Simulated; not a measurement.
Planning a run of the program on LiTaO3 (R3c). The input:

```yaml
crystal:
  lattice:
    - [2.577, 1.4878316437, 4.5943333333]
    - [-2.577, 1.4878316437, 4.5943333333]
    - [0.0, -2.9756632874, 4.5943333333]
  atoms:
    - { symbol: Li, position: [0.2808, 0.2808, 0.2808] }
    - { symbol: Li, position: [0.7808, 0.7808, 0.7808] }
    - { symbol: Ta, position: [0.0009, 0.0009, 0.0009] }
    - { symbol: Ta, position: [0.5009, 0.5009, 0.5009] }
    - { symbol: O, position: [0.11927, 0.3637, 0.72643] }
    - { symbol: O, position: [0.72643, 0.11927, 0.3637] }
    - { symbol: O, position: [0.3637, 0.72643, 0.11927] }
    - { symbol: O, position: [0.22643, 0.8637, 0.61927] }
    - { symbol: O, position: [0.8637, 0.61927, 0.22643] }
    - { symbol: O, position: [0.61927, 0.22643, 0.8637] }
kpoints:
  mp_grid: { grid: [4, 4, 4] }
hamiltonian:
  xc: lda
scf:
  occupations: { method: fixed }
gw:
  n_empty_bands: 269
  ecut_chi: 108
  qp_bands: [v3, c3]
  qp_kpoints: band_edges
  screening: { model: contour_deformation }
```

```sh
dft run input.yaml --threads 3 --pin off --max-ram 92160MiB --backend cuda --events-out ev --progress --plain --runs-dir out --devices 1 --max-vram 13GiB
```

**Question.** Estimate wall time and host memory on 1 × NVIDIA H100 80GB HBM3 (shared by 6 runs) with 3 threads of AMD EPYC 7R13 (Zen 3), shared host.

It took 23 s; on shared hardware allow 12 s to 46 s. Peak host memory was 1.4 GiB. The sizes that set the cost: 2079 plane waves a state, 13 irreducible k points, 303 bands summed, 277 plane waves in the screening and 7 SCF cycles.

The screening grows as filled bands × empty bands × pairs of k points, times the square of the screening basis for the matrix.

[Paths, hosts, dates, memory and timing lines, banners, echoed tables and standing remarks are left out of the program output.]

[Logs are printed without paths, hosts, clocks, repeated set-up lines and the standing remarks that a program may print on its own settings, such as how far it seeks lower states.]

[Runs of the session that timed out or met a known fault of the program may be left out.]

[Cells called generated may have been cut or substituted from an entry of the Crystallography Open Database or the Materials Project.]

[Hosts, paths, dates, database ids (printed as entryN), source tags and the programs' standing remarks are cut or masked in the printed files.]
